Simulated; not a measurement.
# The substitutional impurity Be_Ga in GaN (P6_3mc) at charge −1, part 2 of 2

One charge state (−1) of a substitutional impurity in GaN (P6_3mc), run in a cell of 72 host atoms with 1 Ga taken out and 1 Be put in.

Plane-wave PAW DFT, r2SCAN; relaxation and single points of a defect supercell at fixed charge in a uniform background.

So far: Starting point; Relaxing the atoms, r2SCAN.

## 2. Relaxing the atoms, r2SCAN (continued)

Level of this step: plane-wave PAW DFT, r2SCAN; relaxation of all atoms of a defect supercell at fixed charge in a uniform background; PAW set soft_1.

Step by step:

```
step  energy less that of the first step (eV)  largest force component (eV/Å)
   1                                   0.0000                          1.8204
   2                                  -1.6053                          0.8296
   3                                  -2.1113                          0.0616
   4                                  -2.1113                          0.0759
   5                                  -2.1113                          0.0614
   6                                  -2.1113                          0.0752
   7                                  -2.1136                          0.0106
```

Relaxation steps 4, 6 were tried and not accepted.

The atoms that moved most (Å, from the sites as typed, ahead of the random displacement, the mean shift of all atoms taken out):

```
atom      dx      dy      dz  length
 N43  -0.007  -0.108   0.041   0.116
 N11   0.090   0.060   0.041   0.115
 N35  -0.093   0.053   0.042   0.115
 N40   0.004  -0.002  -0.114   0.114
 Ga9   0.028   0.014   0.056   0.064
Ga41   0.001  -0.030   0.056   0.064
Ga45   0.002  -0.041  -0.048   0.063
Ga13   0.037   0.019  -0.048   0.063
```

The largest force component ends at 0.0106 eV/Å, within the tolerance of 0.02 eV/Å. The energy fell by 2.11 eV, counted from the randomly displaced start.

Neighbours of Be34 at the end:

```
atom  distance (Å)
 N40         1.828
 N35         1.832
 N43         1.835
 N11         1.836
Ga45         3.106
Ga13         3.107
Ga37         3.108
Ga41         3.124
 Ga9         3.124
Ga33         3.125
Ga58         3.132
Ga26         3.134
 Ga2         3.135
Ga66         3.136
Ga42         3.142
Ga10         3.142
```

## 3. Single point on the relaxed structure

Defect states can disperse in a cell of this size, so the energy is taken again at a 2×2×2 shifted mesh, on the relaxed structure. This run also reports how far each state near the gap is spread.

The sampling is now a 2×2×2 shifted mesh.

Contents of qm1.point/input.yaml:

```yaml
crystal:
  checkpoint: "../qm1.relax.run"
  host: checkpoint
total_charge: -1
basis:
  ecutwfc: 500
  xc_grid: 2
hamiltonian:
  xc: r2scan
  pseudopotentials: { kind: paw, paw: { folder: soft_1 } }
kpoints:
  mp_grid: { grid: [2, 2, 2], shift: [0.5, 0.5, 0.5] }
scf:
  occupations: { method: fermi_dirac, width: 0.01 }
  max_iter: 60
output:
  forces: true
  eigenvalues: true
  charged_corrections:
    epsilon: [5.83, 5.83, 6.02]
    static_epsilon: [10.1, 10.1, 11.19]
    defect_position: [0.444444, 0.555556, 0.499553]
  eigenstates: { localisation: true }
  populations: true
  band_densities: [{ bands: [v1, v1] }, { bands: [c1, c1] }]
  write_density: true
  write_potential: true
  volumetric_format: npy
  elf: true
checkpoint:
  read: "../qm1.relax.run"
  write: "../qm1.point.run"
  compress: false
  write_wavefunctions: false
  write_every: 100000
```

Run with:

```sh
$ dft run input.yaml --threads 4 --pin off --max-ram 15073MiB --backend cpu --events-out ev --progress --plain --runs-dir out
```

Numbers of over 12 decimals in the logs are rounded to 6 here.

The log of the run:

```text
[...]
crystal.checkpoint: the structure is that of <dir>, a `relax` run, at its step 7: its result, under r2scan at a charge of -1 e; 72 atoms read, 0 with a starting moment; crystal.structure_sha256 for this input is
[...]
Crystal: 72 atoms, lattice volume = 818.845 Å³
Basis set: ecut = 500 eV, 20899 PW (Γ), exchange–correlation on 144×144×160 points (8 copies of the dense FFT grid, shifted against one another)
Bands: 391, of which v1, the nominal top of the filled ones, is band 319 counted from 1 (318 counted from 0)
Symmetry: 1 space group operations
[...]
k-points: 4 of 8 (time reversal used)
[...]
Stability of the state it starts from, as read at its close in the unpolarized treatment: not read negative (Ritz values of 1 − χ₀K, real part plus size of imaginary part, from 1.2 to 1.5, by its mixing steps under no symmetry)
[...]
SCF iter   7: F=-146642.649421 eV  HF=-146642.649421 eV  |F-HF|=2.76e-8  |Δ(HF+E_count)|=   6.57e-8  Δρ=2.56e-6  dr2=4.91e-8  dr2_τ=6.46e-9  ethr=1.57e-11  ⟨swp⟩=7.5  Hψ=10049  notcnv=0
SCF 1 converged in 7 iterations: F = -146642.649421 eV  dr2 = 4.91e-8
[...]
SCF converged after 7 iterations
Free energy (F): -146642.649421 eV
[...]
Internal energy: -146642.649421 eV  (E = F + TS)
E sigma→0 (E₀):  -146642.649421 eV
Fermi energy:    10.875288 eV
[...]
--- Forces (eV/Å), atoms counted from 1 ---
  atom   1  Ga    -0.01059324     0.00500077    -0.00495918
  atom   2  Ga     0.00638091     0.00972259     0.00317552
  [... 6 atoms left out ...]
  atom   9  Ga    -0.01192211     0.00138435    -0.00373920
  [... 1 atom left out ...]
  atom  11  N      0.00694752    -0.09424682     0.02696522
  [... 1 atom left out ...]
  atom  13  Ga    -0.00282181     0.00617217    -0.00456017
  [... 19 atoms left out ...]
  atom  33  Ga    -0.01105813     0.00015551     0.00550800
  atom  34  Be    -0.04028715     0.01884495    -0.02971121
  atom  35  N      0.01791946    -0.00174519    -0.00288203
  [... 4 atoms left out ...]
  atom  40  N     -0.01326115     0.00596035    -0.00141273
  atom  41  Ga    -0.00932093    -0.00481034    -0.00182341
  [... 1 atom left out ...]
  atom  43  N      0.08887920     0.04754250     0.02563705
  [... 1 atom left out ...]
  atom  45  Ga    -0.00623490     0.00431485    -0.00401539
  [... 27 atoms left out ...]
  max |Σ_I F_I| component: 1.17e-2 eV/Å
[...]
F Makov-Payne    = n/a  (the rows are of the electrons' constant alone; dft place-levels tells what screens the charge)
[...]
--- Band table (eV) ---
[...]
[... further k-points left out ...]
--- Löwdin populations: 72 sites ---
  site symbol       q [e]
     0     Ga     12.1634
     1     Ga     12.1754
  [... 6 atoms left out ...]
     8     Ga     12.1783
  [... 1 atom left out ...]
    10      N      5.9843
  [... 1 atom left out ...]
    12     Ga     12.1747
  [... 19 atoms left out ...]
    32     Ga     12.1781
    33     Be      0.4329
    34      N      5.9859
  [... 4 atoms left out ...]
    39      N      5.9888
    40     Ga     12.1783
  [... 1 atom left out ...]
    42      N      5.9845
  [... 1 atom left out ...]
    44     Ga     12.1747
  [... 27 atoms left out ...]
  spilling = 0.002090 (of n_electrons = 638.000000)
--- Band densities, each state counted as filled ---
  window                                       electrons  max residual (eV)  cut levels
  bands: [v1, v1]                               2.000000             1.2e-9           0
  bands: [c1, c1]                               2.000000             1.3e-4           0
```

The job ended after 3.4 min (4 threads of Arm Neoverse V1, shared host; peak memory 7.1 GiB; 13 min of CPU time).

Reading the cycles: dr2 is the Hartree energy of the density residual (eV), the measure of convergence; HF is the Harris–Foulkes estimate of the energy, which meets the free energy F at convergence.

Under r2SCAN at a 2×2×2 shifted mesh the largest force component on this structure is 0.09 eV/Å.

States next to the filling edge at the first k-point, on the run's own zero (eigenstates.tsv). The participation number counts the atoms that a state is spread over, of 72; bands count from 0.

```
spin  band  energy (eV)  occupation  participation  largest share on  share
both   313        8.670        2.00           39.9               N35   0.05
both   314        8.716        2.00           39.0               N43   0.06
both   315        8.749        2.00           45.8               N35   0.04
both   316        8.773        2.00           37.5               N11   0.06
both   317        8.991        2.00           41.9               N40   0.06
both   318        9.041        2.00           39.7               N35   0.06
both   319       13.138        0.00           68.5                N7   0.02
both   320       13.888        0.00           59.9               N23   0.03
both   321       13.966        0.00           59.0               N68   0.03
both   322       14.192        0.00           67.1              Ga17   0.02
both   323       14.209        0.00           66.5              Ga54   0.02
```

Under r2SCAN at the first k-point of a 2×2×2 shifted mesh, the highest filled state is spread over 40 of 72 atoms, and the lowest empty one, 4.10 eV above it, is spread over 69 of 72 atoms.

Valence electrons by atom (Löwdin), nearest atoms first, with the excess over far atoms of the same element, which can also hold differences between inequivalent host sites (the log counts sites from 0):

```
atom  distance from the centre (Å)  electrons  excess
Be34                          0.01      0.433       -
 N35                          1.83      5.986   0.160
 N43                          1.83      5.985   0.159
 N11                          1.83      5.984   0.158
 N40                          1.84      5.989   0.163
Ga41                          3.11     12.178   0.016
 Ga9                          3.11     12.178   0.016
Ga33                          3.11     12.178   0.015
```

Smooth density of the highest filled band in the ac plane at fractional y = 0.556, through the centre, with atoms of Ga and N and Be within 0.45 Å of it.

Ten steps, logarithmic in the rise over the least value, from '0' (0.00 × 1e-2 Å⁻³) to '9' (4.74 × 1e-2 Å⁻³), each cell a mean:
```
213422333313422343213422333
210002344310012444210002343
100001222210001222100001222
000000000000000000000000000
110011000110011100010011000
333243212332134211233243211
577686313577686422477686412
579896313689997522589896412
355464202467676311355454201
111011001232122100111011000
011111112110011111111110111
236753444443234444347742333
424644567653246666435633555
420124677652135676531013555
310013455431023454320002344
100001122110001122100000111
000000000000000000000000000
232243101232233211233133101
467686312467676311467675311
478886312579896312478886312
355354201355464201344454201
121011000121011000110021000
001100000001100000001100000
114531122125631221124531111
```
Columns run along a (9.5 Å), rows up along c (10.4 Å). Atoms in or near the plane, at fractional coordinates: Ga at (0.12, 0.50), N at (0.11, 0.19), Ga at (0.11, 0.00), N at (0.11, 0.69), Be at (0.44, 0.50), N at (0.44, 0.19), Ga at (0.44, 0.00), N at (0.44, 0.68), Ga at (0.77, 0.50), N at (0.78, 0.19), Ga at (0.78, 0.00), N at (0.78, 0.69).

Smooth density of the lowest empty band in the ac plane at fractional y = 0.556, through the centre, with atoms of Ga and N and Be within 0.45 Å of it.

Ten even steps from '_' (-0.97 × 1e-2 Å⁻³) to '@' (3.31 × 1e-2 Å⁻³), each cell a mean:
```
::::::..::::::::::::::::..::::::::::::::::..::::::::::
::::::--::::::::::::::::--::::::::::::::::--::::::::::
::::::::::::::::::::::::::::::::::::::::::::::::::::::
::::::::::::::::::::::::::::::::::::::::::::::::::::::
::::::::::::::::::::::::::::::::::::::::::::::::::----
::::::--::::::--::::::::--::::::--::::::::--::::::--::
::--**##==::::::::::--##@@++::::::::::--**%%++::::::::
::==##%%++::::::::::--**%%++::::::::::--**%%**::::::::
::::====--::::::::::::------::::::::::::--==--::::::::
::::::::::::::::::::::::::::::::::::::::::::::::::::::
::::::::::::::::::::::::::::::::::::::::::::::::::::::
::::..__::::::::::::::::::::::::::::::::..__::::::::::
::::::..::::::::::::::::::::::::::::::::::..::::::::::
::::::::::::::::::::::::::::::::::::::::::::::::::::::
::::::::::::::::::::::::::::::::::::::::::::::::::::::
::::::::::::::::::::::::::::::::::::::::::::::::::::::
::::::::::::::--::::::::::::::::----::::::::::::::----
::::::--::::::----::::::::::::::----::::::--::::::----
::--**##==::::::::::--++**==::::::::::--**##++::::::::
::==%%@@**::::::::::==##@@**::::::::::==##@@**--::::::
::::==++--::::::::::::==++--::::::::::::==++--::::::::
::::::::::::::::::::::::::::::::::::::::::::::::::::::
::--::::::--::::::::::::::::::::::::::--::::----::::::
::::..__::--::::::::::..__::::::::::::::..__::--::::::
```
Columns run along a (9.5 Å), rows up along c (10.4 Å). Atoms in or near the plane, at fractional coordinates: Ga at (0.12, 0.50), N at (0.11, 0.19), Ga at (0.11, 0.00), N at (0.11, 0.69), Be at (0.44, 0.50), N at (0.44, 0.19), Ga at (0.44, 0.00), N at (0.44, 0.68), Ga at (0.77, 0.50), N at (0.78, 0.19), Ga at (0.78, 0.00), N at (0.78, 0.69).

ELF in the ac plane at fractional y = 0.556, through the centre, with atoms of Ga and N and Be within 0.45 Å of it. It is the smooth field of the valence electrons, not physical close to the nuclei.

Values, 13 rows by 16 columns, each cell a mean:
```
0.31 0.11 0.12 0.37 0.64 0.45 0.15 0.10 0.25 0.60 0.57 0.20 0.10 0.17 0.50 0.64
0.22 0.10 0.10 0.27 0.45 0.32 0.12 0.10 0.19 0.42 0.39 0.15 0.10 0.13 0.34 0.43
0.21 0.36 0.35 0.20 0.18 0.17 0.27 0.31 0.22 0.18 0.16 0.27 0.38 0.31 0.17 0.17
0.61 0.61 0.65 0.54 0.19 0.39 0.72 0.60 0.66 0.24 0.26 0.74 0.52 0.74 0.37 0.19
0.58 0.69 0.70 0.52 0.12 0.44 0.74 0.60 0.72 0.22 0.22 0.70 0.64 0.73 0.35 0.13
0.20 0.25 0.24 0.18 0.12 0.16 0.46 0.58 0.31 0.12 0.13 0.22 0.23 0.25 0.14 0.10
0.25 0.05 0.05 0.28 0.61 0.63 0.17 0.02 0.42 0.65 0.47 0.15 0.03 0.13 0.40 0.54
0.33 0.16 0.17 0.37 0.63 0.60 0.23 0.09 0.43 0.64 0.55 0.22 0.16 0.20 0.50 0.60
0.13 0.10 0.10 0.15 0.26 0.19 0.09 0.08 0.12 0.24 0.22 0.11 0.10 0.10 0.19 0.24
0.42 0.67 0.67 0.38 0.19 0.27 0.63 0.65 0.49 0.20 0.21 0.57 0.67 0.62 0.26 0.19
0.66 0.52 0.57 0.62 0.16 0.49 0.69 0.40 0.74 0.25 0.30 0.76 0.37 0.73 0.42 0.18
0.36 0.58 0.58 0.33 0.06 0.24 0.56 0.61 0.45 0.11 0.13 0.48 0.60 0.52 0.19 0.07
0.19 0.09 0.09 0.20 0.29 0.21 0.12 0.08 0.17 0.26 0.25 0.16 0.07 0.13 0.24 0.29
```
Columns run along a (9.5 Å), rows up along c (10.4 Å). Atoms in or near the plane, at fractional coordinates: Ga at (0.12, 0.50), N at (0.11, 0.19), Ga at (0.11, 0.00), N at (0.11, 0.69), Be at (0.44, 0.50), N at (0.44, 0.19), Ga at (0.44, 0.00), N at (0.44, 0.68), Ga at (0.77, 0.50), N at (0.78, 0.19), Ga at (0.78, 0.00), N at (0.78, 0.69).

From the caveats of place-levels on the r2SCAN run of this state at a 2×2×2 shifted mesh, each cut to its opening words:

- charge −1: how wide its charge is, is not read beside other atoms or cores, and a band state would take no correction

## 4. Results

```yaml
charge: −1
total_moment: none, the run has no spin polarisation
energy_gained_in_the_first_finished_relaxation_of_this_state_as_set_up: 2.11 eV, from the randomly displaced start
largest_displacement_from_the_ideal_sites: 0.12 Å
neighbours_of_be34: N 1.83, N 1.83, N 1.84, N 1.84, Ga 3.11, Ga 3.11, Ga 3.11, Ga 3.12, Ga 3.12, Ga 3.12, Ga 3.13, Ga 3.13, Ga 3.14, Ga 3.14 Å
move_of_be34_off_its_site: 0.01 Å
highest_filled_state_at_the_first_k_point: spread over 40 of 72 atoms
lowest_empty_state_at_the_first_k_point: 4.10 eV above it, spread over 69 of 72 atoms
```

At charge −1 the cell relaxes by 2.11 eV from its start (a figure that depends in part on that start) in its first finished relaxation; after the last one (r2SCAN) atoms stand up to 0.12 Å from the ideal sites; at the first k-point the highest filled state is spread over 40 of 72 atoms and the lowest empty one lies 4.10 eV above it. place-levels (r2SCAN) holds charge −1 at 0 μB, and puts (0/−1) at 0.07 eV above the valence top, with a gap of 2.35 eV. The energy fell by 2.114 eV from the randomly displaced start; against the sites as typed, N43 ends farthest off, by 0.12 Å, once the mean shift is taken out. Against a neutral run at the same places, place-levels reads the difference in charge as wide (3.07 Å where it is widest against the cell, wide from 1.43 Å); the carrier so read can be that of either run. Limits: r2SCAN makes the gap too small and tends to spread out bound carriers.

[Logs are printed without paths, hosts, clocks, repeated set-up lines and the standing remarks that a program may print on its own settings, such as how far it seeks lower states.]

[Hosts, paths, dates, database ids (printed as entryN), source tags and the programs' standing remarks are cut or masked in the printed files.]

[A defect's name tells the site on which it was built; relaxed atoms can leave that site.]

[For some hosts the program warned that the k-mesh of the response run may be too coarse for force constants and the static dielectric constant; such warnings are not shown here.]
